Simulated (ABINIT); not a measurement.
# SiC (F-43m): G0W0 in ABINIT against the exchange cutoff, part 2 of 2

Wanted: the cheapest exchange cutoff that holds the gap of SiC (F-43m).

ABINIT 10.8.3; PBE and many-body steps on it, plane waves. Known limits of the many-body steps: not at the basis limit.

So far. Step 2 (Screening, 6×6×6 mesh, 99 bands, screening to 261.2 eV): Local fields lower ε∞ by 9 %.

### 5. 14.8 Ha

Level of this step: G0W0 on PBE, plane waves, norm-conserving pseudopotentials (ABINIT).

The self-energy is evaluated for the states that the input lists, and the levels follow from it, in one-shot runs by the linearised quasiparticle equation.

Contents of run.abi:

```
acell 3*1.0 Angstrom
rprim 
  -0.000000000000 2.179000000000 2.179000000000
  2.179000000000 0.000000000000 2.179000000000
  2.179000000000 2.179000000000 -0.000000000000
ntypat 2
znucl 14 6
natom 2
typat 1 2
xred 
  0.000000000000 0.000000000000 0.000000000000
  0.250000000000 0.250000000000 0.250000000000
pp_dirpath "pseudos"
pseudos "Si.upf, C.upf"
ecut 37
ngkpt 6 6 6
nshiftk 1
shiftk 0 0 0
kptopt 1
chksymbreak 0
istwfk *1
occopt 1
irdwfk 1
optdriver 4
nband 99
gwcalctyp 0
ecutsigx 14.8
symsigma 1
nkptgw 2
kptgw 
  0.0000000000 0.0000000000 0.0000000000
  0.5000000000 0.5000000000 0.0000000000
bdgw 
  2 8
  3 6
ecuteps 9.6
irdscr 1
ppmodel 1
indata_prefix "in"
outdata_prefix "out"
tmpdata_prefix "tmp"
```

Started as:

```sh
$ OMP_NUM_THREADS=1 mpirun -n 4 abinit run.abi > log
```

Output:

```text
.Version 10.8.3 of ABINIT. v10.8.2 released Aug 2026.

 Symmetries : space group F-4 3 m (#216); Bravais cF (face-center cubic)
[... echo of the input left out ...]
== DATASET  1 ==================================================================
-   mpi_nproc: 4, omp_nthreads: 1 (-1 if OMP is not activated)

--- !DatasetInfo
iteration_state: {dtset: 1, }
dimensions: {natom: 2, nkpt: 16, mband: 99, nsppol: 1, nspinor: 1, nspden: 1, mpw: 1524, }
cutoff_energies: {ecut:  37.0, pawecutdg:  -1.0, }
[...]
Band     E0 <VxcDFT>   SigX SigC(E0)      Z dSigC/dE  Sig(E)    E-E0       E
[...]
5   8.196 -10.505  -6.372  -3.955   0.820  -0.220 -10.359   0.147   8.343
        6  11.168 -10.770  -5.959  -4.423   0.822  -0.216 -10.451   0.318  11.487

== END DATASET(S) ==============================================================
================================================================================

 -outvars: echo values of variables after computation  --------
           etotal      0.0000000000E+00
            nband          99
             nkpt          16
          spgroup         216
 [... the other variables as echoed above ...]

 Calculation completed.
```

It took 14 s on 4 MPI ranks of Intel Xeon 6975P-C (Granite Rapids), shared host; peak memory 0.82 GiB.

Numbers from this step:

```
G0W0 gap on the points computed              : 2.074 eV
starting gap on the mesh                     : 1.361 eV
k of the valence top                         : 0, 0, 0
k of the conduction bottom                   : 0.5, 0.5, 0
least direct G0W0 gap on the computed points : 5.579 eV
```

The gap on the mesh goes from 1.36 eV to 2.07 eV, a correction of +0.71 eV.

### 6. 25.9 Ha

run.abi: that of step 5 with these lines changed.

```diff
@@ -26,3 +26,3 @@
 gwcalctyp 0
-ecutsigx 14.8
+ecutsigx 25.9
 symsigma 1
```

Output:

```text
.Version 10.8.3 of ABINIT. v10.8.2 released Aug 2026.

 Symmetries : space group F-4 3 m (#216); Bravais cF (face-center cubic)
[... echo of the input left out ...]
== DATASET  1 ==================================================================
-   mpi_nproc: 4, omp_nthreads: 1 (-1 if OMP is not activated)

--- !DatasetInfo
iteration_state: {dtset: 1, }
dimensions: {natom: 2, nkpt: 16, mband: 99, nsppol: 1, nspinor: 1, nspden: 1, mpw: 1524, }
cutoff_energies: {ecut:  37.0, pawecutdg:  -1.0, }
[...]
Band     E0 <VxcDFT>   SigX SigC(E0)      Z dSigC/dE  Sig(E)    E-E0       E
[...]
5   8.196 -10.505  -6.372  -3.955   0.820  -0.220 -10.359   0.146   8.343
        6  11.168 -10.770  -5.961  -4.423   0.822  -0.216 -10.453   0.317  11.486

== END DATASET(S) ==============================================================
================================================================================

 -outvars: echo values of variables after computation  --------
           etotal      0.0000000000E+00
            nband          99
             nkpt          16
          spgroup         216
 [... the other variables as echoed above ...]

 Calculation completed.
```

It took 14 s on 4 MPI ranks; peak memory 0.82 GiB; 54 s of CPU time.

Numbers from this step:

* G0W0 gap on the points computed: 2.087 eV
* starting gap on the mesh: 1.361 eV
* k of the valence top: 0, 0, 0
* k of the conduction bottom: 0.5, 0.5, 0
* least direct G0W0 gap on the computed points: 5.587 eV

Against the run before, the gap moves by +0.013 eV.

### 7. 37 Ha

run.abi: that of step 6 with these lines changed.

```diff
@@ -26,3 +26,3 @@
 gwcalctyp 0
-ecutsigx 25.9
+ecutsigx 37
 symsigma 1
```

Output:

```text
.Version 10.8.3 of ABINIT. v10.8.2 released Aug 2026.

 Symmetries : space group F-4 3 m (#216); Bravais cF (face-center cubic)
[... echo of the input left out ...]
== DATASET  1 ==================================================================
-   mpi_nproc: 4, omp_nthreads: 1 (-1 if OMP is not activated)

--- !DatasetInfo
iteration_state: {dtset: 1, }
dimensions: {natom: 2, nkpt: 16, mband: 99, nsppol: 1, nspinor: 1, nspden: 1, mpw: 1524, }
cutoff_energies: {ecut:  37.0, pawecutdg:  -1.0, }
[...]
Band     E0 <VxcDFT>   SigX SigC(E0)      Z dSigC/dE  Sig(E)    E-E0       E
[...]
5   8.196 -10.505  -6.372  -3.955   0.820  -0.220 -10.359   0.146   8.343
        6  11.168 -10.770  -5.961  -4.423   0.822  -0.216 -10.453   0.317  11.485

== END DATASET(S) ==============================================================
================================================================================

 -outvars: echo values of variables after computation  --------
           etotal      0.0000000000E+00
            nband          99
             nkpt          16
          spgroup         216
 [... the other variables as echoed above ...]

 Calculation completed.
```

The job ended after 14 s (4 MPI ranks; peak memory 0.83 GiB).

Numbers from this step:

| Item | Value |
| --- | --- |
| G0W0 gap on the points computed | 2.088 eV |
| starting gap on the mesh | 1.361 eV |
| k of the valence top | 0, 0, 0 |
| k of the conduction bottom | 0.5, 0.5, 0 |
| least direct G0W0 gap on the computed points | 5.587 eV |

Against the run before, the gap moves by +0.001 eV.

### 8. The runs together

Times are wall times on 4 MPI ranks of Intel Xeon 6975P-C (Granite Rapids), shared host, good to a factor of about two. A run's time includes the screening step that it read.

| run | mesh | bands | screening cutoff (eV) | DFT gap (eV) | gap on the mesh (eV) | direct (eV) | ε∞ used | time |
| --- | --- | --- | --- | --- | --- | --- | --- | --- |
| 3.7 Ha | 6×6×6 | 99 | 261.2 | 1.361 | 1.766 | 5.411 | 7.08 | 62 s |
| 7.4 Ha | 6×6×6 | 99 | 261.2 | 1.361 | 2.006 | 5.542 | 7.08 | 66 s |
| 14.8 Ha | 6×6×6 | 99 | 261.2 | 1.361 | 2.074 | 5.579 | 7.08 | 70 s |
| 25.9 Ha | 6×6×6 | 99 | 261.2 | 1.361 | 2.087 | 5.587 | 7.08 | 70 s |
| 37 Ha | 6×6×6 | 99 | 261.2 | 1.361 | 2.088 | 5.587 | 7.08 | 70 s |

### 9. Results

```
3.7 Ha       : 1.766 eV
7.4 Ha       : 2.006 eV
14.8 Ha      : 2.074 eV
25.9 Ha      : 2.087 eV
37 Ha        : 2.088 eV
known limits : not at the basis limit
```

In words: The setting moved: exchange cutoff. From 3.7 Ha to 37 Ha the gap moves by +0.32 eV. It holds to 0.03 eV from 14.8 Ha on. Bands and screening cutoff are coupled, so a series along one setting does not show full convergence. Below the screening cutoff the correlation part is cut too. Bands and cutoff are finite, so the gap is not at the basis limit. The miss can reach some tenths of an eV and take either sign; the mesh is an error of its own. In the G0W0 runs levels were corrected at 2 k points alone, so a gap called «on the mesh» is the least over those, and an edge elsewhere would be missed.

[Paths, hosts, dates, memory and timing lines, banners, echoed tables and standing remarks are left out of the program output.]

[Logs are printed without paths, hosts, clocks, repeated set-up lines and the standing remarks that a program may print on its own settings, such as how far it seeks lower states.]

[Runs of the session that timed out or met a known fault of the program may be left out.]

[Hosts, paths, dates, database ids (printed as entryN), source tags and the programs' standing remarks are cut or masked in the printed files.]

[G0W0 gaps are taken among the corrected bands and points alone; a level outside them can change the order at an edge.]

[Where the unnamed code stands beside ABINIT at settings called matched, ABINIT's density can come from a denser mesh and the files from another edition; pairs whose starting gaps differed by over 0.03 eV were left out, so agreement reads better than it is.]
